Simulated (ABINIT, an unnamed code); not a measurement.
Two runs on AlCl3 (C2/m).

The structure is monoclinic, space group C2/m (No. 12). The conventional cell has a = 5.914 Å, b = 10.234 Å, c = 6.148 Å, α = 90.00°, β = 108.25°, γ = 90.00°. Nearest to Al lie 6 Cl at 2.31 Å. Nearest to Cl lie 2 Al at 2.31 Å. Nearest to Cl lie 2 Al at 2.31 Å. Farther neighbours and most contacts between anions are not listed.

```
Al Cl
1.0
     2.95700   -5.11700    0.00000
     2.95700    5.11700    0.00000
    -1.92533    0.00000    5.83875
Al Cl
2 6
Direct
  0.83380 0.16620 0.00000
  0.16620 0.83380 0.00000
  0.06951 0.42689 0.77520
  0.57311 0.93049 0.22480
  0.93049 0.57311 0.22480
  0.42689 0.06951 0.77520
  0.21470 0.21470 0.22630
  0.78530 0.78530 0.77370
```

The cell and positions come from the Crystallography Open Database and are kept as given unless a step says otherwise.

The first (ABINIT, G0W0 on PBEsol, norm-conserving files, 2×2×2 mesh, 239 bands, screening to 141.5 eV, Godby-Needs plasmon pole) moved the gap on the mesh from 5.15 eV to 7.84 eV.

What gap does the second give (ABINIT, G0W0 on PBEsol, norm-conserving files, 2×2×2 mesh, 239 bands, screening to 141.5 eV, contour deformation)?

7.84 eV, that is −0.004 eV from the first. These two treatments agree here; that need not hold for other pole counts or grids.

In the G0W0 run levels were corrected at 3 k points alone, so a gap called «on the mesh» is the least over those, and an edge elsewhere would be missed.

The 2×2×2 mesh is coarse for this cell, which bears on the long-range parts of exchange and screening.

Wall times in the study that this comes from, which may hold more runs than are used here (ABINIT, PBEsol, AlCl3, 8 atoms, cutoff 25 Ha), all on 4 MPI ranks of Arm Neoverse V1, shared host:

| run | k-mesh | bands | screening cutoff | frequencies | wall time |
| --- | --- | --- | --- | --- | --- |
| SCF | 4×4×4 | – | – | – | 70 s |
| states at fixed density | 2×2×2 | 605 | – | – | 15 min |
| screening | 2×2×2 | 239 | 5.2 Ha | plasmon pole | 2.4 min |
| G0W0 self-energy | 2×2×2 | 239 | 5.2 Ha | plasmon pole | 1.7 min |
| screening | 2×2×2 | 239 | 5.2 Ha | – | 3.8 min |
| G0W0 self-energy | 2×2×2 | 239 | 5.2 Ha | contour deformation | 55 s |

Each time is that of one step. Some steps read the files of earlier runs, which need not all be listed here.

[Paths, hosts, dates, memory and timing lines, banners, echoed tables and standing remarks are left out of the program output.]

[Logs are printed without paths, hosts, clocks, repeated set-up lines and the standing remarks that a program may print on its own settings, such as how far it seeks lower states.]

[Runs of the session that timed out or met a known fault of the program may be left out.]

[Hosts, paths, dates, database ids (printed as entryN), source tags and the programs' standing remarks are cut or masked in the printed files.]

[G0W0 gaps are taken among the corrected bands and points alone; a level outside them can change the order at an edge.]

[Where the unnamed code stands beside ABINIT at settings called matched, ABINIT's density can come from a denser mesh and the files from another edition; pairs whose starting gaps differed by over 0.03 eV were left out, so agreement reads better than it is.]
